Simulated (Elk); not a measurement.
**Double counting and the size of U in TiCo3**

One order of TiCo3 is run under several DFT+U schemes. What changes?

Method: PBE; all-electron APW+lo, Dirac cores, scalar-relativistic bands, in Elk 11.2.3 (patched build).

This is a report of a sequence of runs, with most program output left out.

## Step 1: The structure

It takes space group Pm-3m (No. 221, cubic). Conventional cell: a = 3.571 Å, b = 3.571 Å, c = 3.571 Å, α = 90.00°, β = 90.00°, γ = 90.00°. Ti has 12 Co at 2.53 Å nearest. Nearest to Co lie 4 Ti at 2.53 Å and 8 Co at 2.53 Å. Farther neighbours are not listed.

## Step 2: No U

The run without a Hubbard term is the reference.

The last three numbers of an atom's line are a seed field in its sphere. It points against the wanted moment and shrinks by the factor reducebf each loop.

elk.in reads:

```
tasks
  0
  15

xctype
  20

rgkmax
  7.0

nempty
  12

swidth
  0.002

reducebf
  0.5

epsengy
  1e-05

maxscl
  100

lmaxi
  3

spinpol
  .true.

sppath
  './'

avec
  6.74821199104 0.00000000000 0.00000000000
  0.00000000000 6.74821199104 0.00000000000
  0.00000000000 0.00000000000 6.74821199104

atoms
  2
  'Ti.in'
  1
  0.0000000000 0.0000000000 0.0000000000   0.000000 0.000000 0.000000
  'Co.in'
  3
  0.0000000000 0.5000000000 0.5000000000   0.000000 0.000000 -0.150000
  0.5000000000 0.0000000000 0.5000000000   0.000000 0.000000 -0.150000
  0.5000000000 0.5000000000 0.0000000000   0.000000 0.000000 -0.150000

ngridk
  8 8 8
```

Launch:

```console
> OMP_NUM_THREADS=4 elk
```

It took 3.8 min on 4 threads of Arm Neoverse V1, shared host; peak memory 0.49 GiB.

Spin moment in the muffin-tin sphere by atom:

```csv
atom,spin moment in the muffin-tin sphere (μB)
Ti1,-0.38
Co2,1.02
Co3,1.02
Co4,1.02
```

Read from the output:

| Quantity | Value |
| --- | --- |
| density of states at the Fermi level | 4.945 states/eV/cell |
| moment between the spheres | -0.1477 μB |
| magnetization | 2.540 μB |
| final state | ferrimagnetic |

After 27 cycles the largest moment stands at 1.02 μB.

## Step 3: U = 3.50 eV, J = 0.90 eV on Co d (fully localised)

Fully localised double counting pushes orbitals towards full or empty, which suits localised shells.

Edit elk.in of step 2 so:

```diff
@@ -3,2 +3,4 @@
   15
+  33
+  73
 
@@ -52 +54,12 @@
   8 8 8
+
+dft+u
+  1 1
+  2 2 0.128623 0.033074
+
+plot3d
+  0 0 0
+  1 0 0
+  0 1 0
+  0 0 1
+  18 18 18
```

Launch:

```console
> OMP_NUM_THREADS=4 elk
```

It took 5.8 min on 4 threads; peak memory 0.49 GiB; 22 min of CPU time.

Spin moment in the muffin-tin sphere by atom:

```csv
atom,spin moment in the muffin-tin sphere (μB)
Ti1,-0.63
Co2,1.25
Co3,1.25
Co4,1.25
```

Read from the output:

* density of states at the Fermi level: 1.224 states/eV/cell
* moment between the spheres: -0.2269 μB
* magnetization: 2.891 μB
* final state: ferrimagnetic

The largest spin moment is +0.23 μB from that of the first run.

FDU.OUT:

```text

   2   2 : species, l
  0.1286230000     : F^(0)
  0.2849452308     : F^(2)
  0.1780907692     : F^(4)
  0.1286230000     : U
  0.3307400000E-01 : J
```

In eV, for the first corrected species: U = 3.50, J = 0.90.

## Step 4: U = 3.50 eV on Co d (around mean field), Slater integrals from a Yukawa potential

The Slater integrals follow from a Yukawa potential fitted to the U, with around-mean-field double counting.

Edit elk.in of step 3 so:

```diff
@@ -3,4 +3,2 @@
   15
-  33
-  73
 
@@ -56,10 +54,3 @@
 dft+u
-  1 1
-  2 2 0.128623 0.033074
-
-plot3d
-  0 0 0
-  1 0 0
-  0 1 0
-  0 0 1
-  18 18 18
+  2 5
+  2 2 0.128623
```

Launch:

```console
> OMP_NUM_THREADS=4 elk
```

The job ended after 5.8 min (4 threads; peak memory 0.54 GiB).

Read from the output:

- density of states at the Fermi level: 2.169 states/eV/cell
- moment between the spheres: -0.07570 μB
- magnetization: 2.481 μB
- final state: ferrimagnetic
- largest moment: 0.9643 μB

The largest spin moment is -0.06 μB from that of the first run.

FDU.OUT:

```text

   2   2 : species, l
  0.1286229991     : F^(0)
  0.2593320445     : F^(2)
  0.2152883126     : F^(4)
  0.1286229991     : U
  0.3390145408E-01 : J
   2.687666783     : screening length λ
```

In eV, for the first corrected species: U = 3.50, J = 0.92.

## Step 5: U = 3.50 eV, J = 0.90 eV on Co d (around mean field)

Around-mean-field double counting counts from equal filling of a spin's orbitals, which suits more itinerant shells.

Edit elk.in of step 4 so:

```diff
@@ -54,3 +54,3 @@
 dft+u
-  2 5
-  2 2 0.128623
+  2 1
+  2 2 0.128623 0.033074
```

Launch:

```console
> OMP_NUM_THREADS=4 elk
```

It took 6.2 min on 4 threads; peak memory 0.49 GiB; 23 min of CPU time.

Read from the output:

* density of states at the Fermi level: 2.155 states/eV/cell
* moment between the spheres: -0.08184 μB
* magnetization: 2.577 μB
* final state: ferrimagnetic
* largest moment: 1.004 μB

The largest spin moment is -0.02 μB from that of the first run.

## Step 6: U = 5.25 eV, J = 0.90 eV on Co d (fully localised)

The same form with other values shows how far the result hangs on them.

Edit elk.in of step 5 so:

```diff
@@ -54,3 +54,3 @@
 dft+u
-  2 1
-  2 2 0.128623 0.033074
+  1 1
+  2 2 0.192934 0.033074
```

Launch:

```console
> OMP_NUM_THREADS=4 elk
```

It took 6.7 min on 4 threads; peak memory 0.48 GiB.

This step gave:

| Quantity | Value |
| --- | --- |
| density of states at the Fermi level | 1.485 states/eV/cell |
| moment between the spheres | -0.3043 μB |
| magnetization | 2.898 μB |
| final state | ferrimagnetic |
| largest moment | 1.347 μB |

The largest spin moment is +0.33 μB from that of the first run.

## Step 7: A Yukawa screening of 1 1/bohr on Co d (fully localised)

Only the screening constant of the Yukawa potential is typed; U and J both come out of the radial functions.

Edit elk.in of step 6 so:

```diff
@@ -54,3 +54,3 @@
 dft+u
-  1 1
-  2 2 0.192934 0.033074
+  1 4
+  2 2 1.000000
```

Launch:

```console
> OMP_NUM_THREADS=4 elk
```

The job ended after 7.2 min (4 threads; peak memory 0.48 GiB; 26 min of CPU time).

This step gave:

* density of states at the Fermi level: 4.513 states/eV/cell
* moment between the spheres: -0.2232 μB
* magnetization: 4.112 μB
* final state: ferrimagnetic
* largest moment: 1.802 μB

The largest spin moment is +0.78 μB from that of the first run.

FDU.OUT:

```text

   2   2 : species, l
  0.3679250940     : F^(0)
  0.3798655972     : F^(2)
  0.2541774360     : F^(4)
  0.3679250940     : U
  0.4528878808E-01 : J
   1.000000000     : screening length λ
```

In eV, for the first corrected species: U = 10.01, J = 1.23.

## Step 8: Side by side

```csv
Hubbard term,state,largest spin moment (μB),CPU time
none,ferrimagnetic,1.021,15 min
"U = 3.50 eV, J = 0.90 eV on Co d (fully localised)",ferrimagnetic,1.250,22 min
"U = 3.50 eV on Co d (around mean field), Slater integrals from a Yukawa potential",ferrimagnetic,0.964,22 min
"U = 3.50 eV, J = 0.90 eV on Co d (around mean field)",ferrimagnetic,1.004,23 min
"U = 5.25 eV, J = 0.90 eV on Co d (fully localised)",ferrimagnetic,1.347,25 min
a Yukawa screening of 1 1/bohr on Co d (fully localised),ferrimagnetic,1.802,26 min
```

## Step 9: Results

```
range of the spin moment : 0.964 to 1.80 μB
```

**Reading.** Over the forms that converged the largest spin moment runs from 0.964 to 1.80 μB. At U = 3.50 eV, J = 0.90 eV on Co d, around-mean-field double counting gives a moment 0.25 μB smaller, since it penalises spin polarisation. Against no U, U = 3.50 eV, J = 0.90 eV on Co d in the fully localised form raises the moment by 0.23 μB. Total energies under different Hubbard terms can't be compared. Under a U a part-filled d shell can order its orbitals; no such lower state was searched for, and the cell's symmetry can forbid it.

[Logs and program files are shortened in this print: banners, set-up blocks, solver, clock and traceback lines can be left out without a mark of their own.]

[Logs are printed without paths, hosts, clocks, repeated set-up lines and the standing remarks that a program may print on its own settings, such as how far it seeks lower states.]

[Hosts, paths, dates, database ids (printed as entryN), source tags and the programs' standing remarks are cut or masked in the printed files.]

[Where a cell is said to come from a database of computed structures, the database is the Materials Project.]
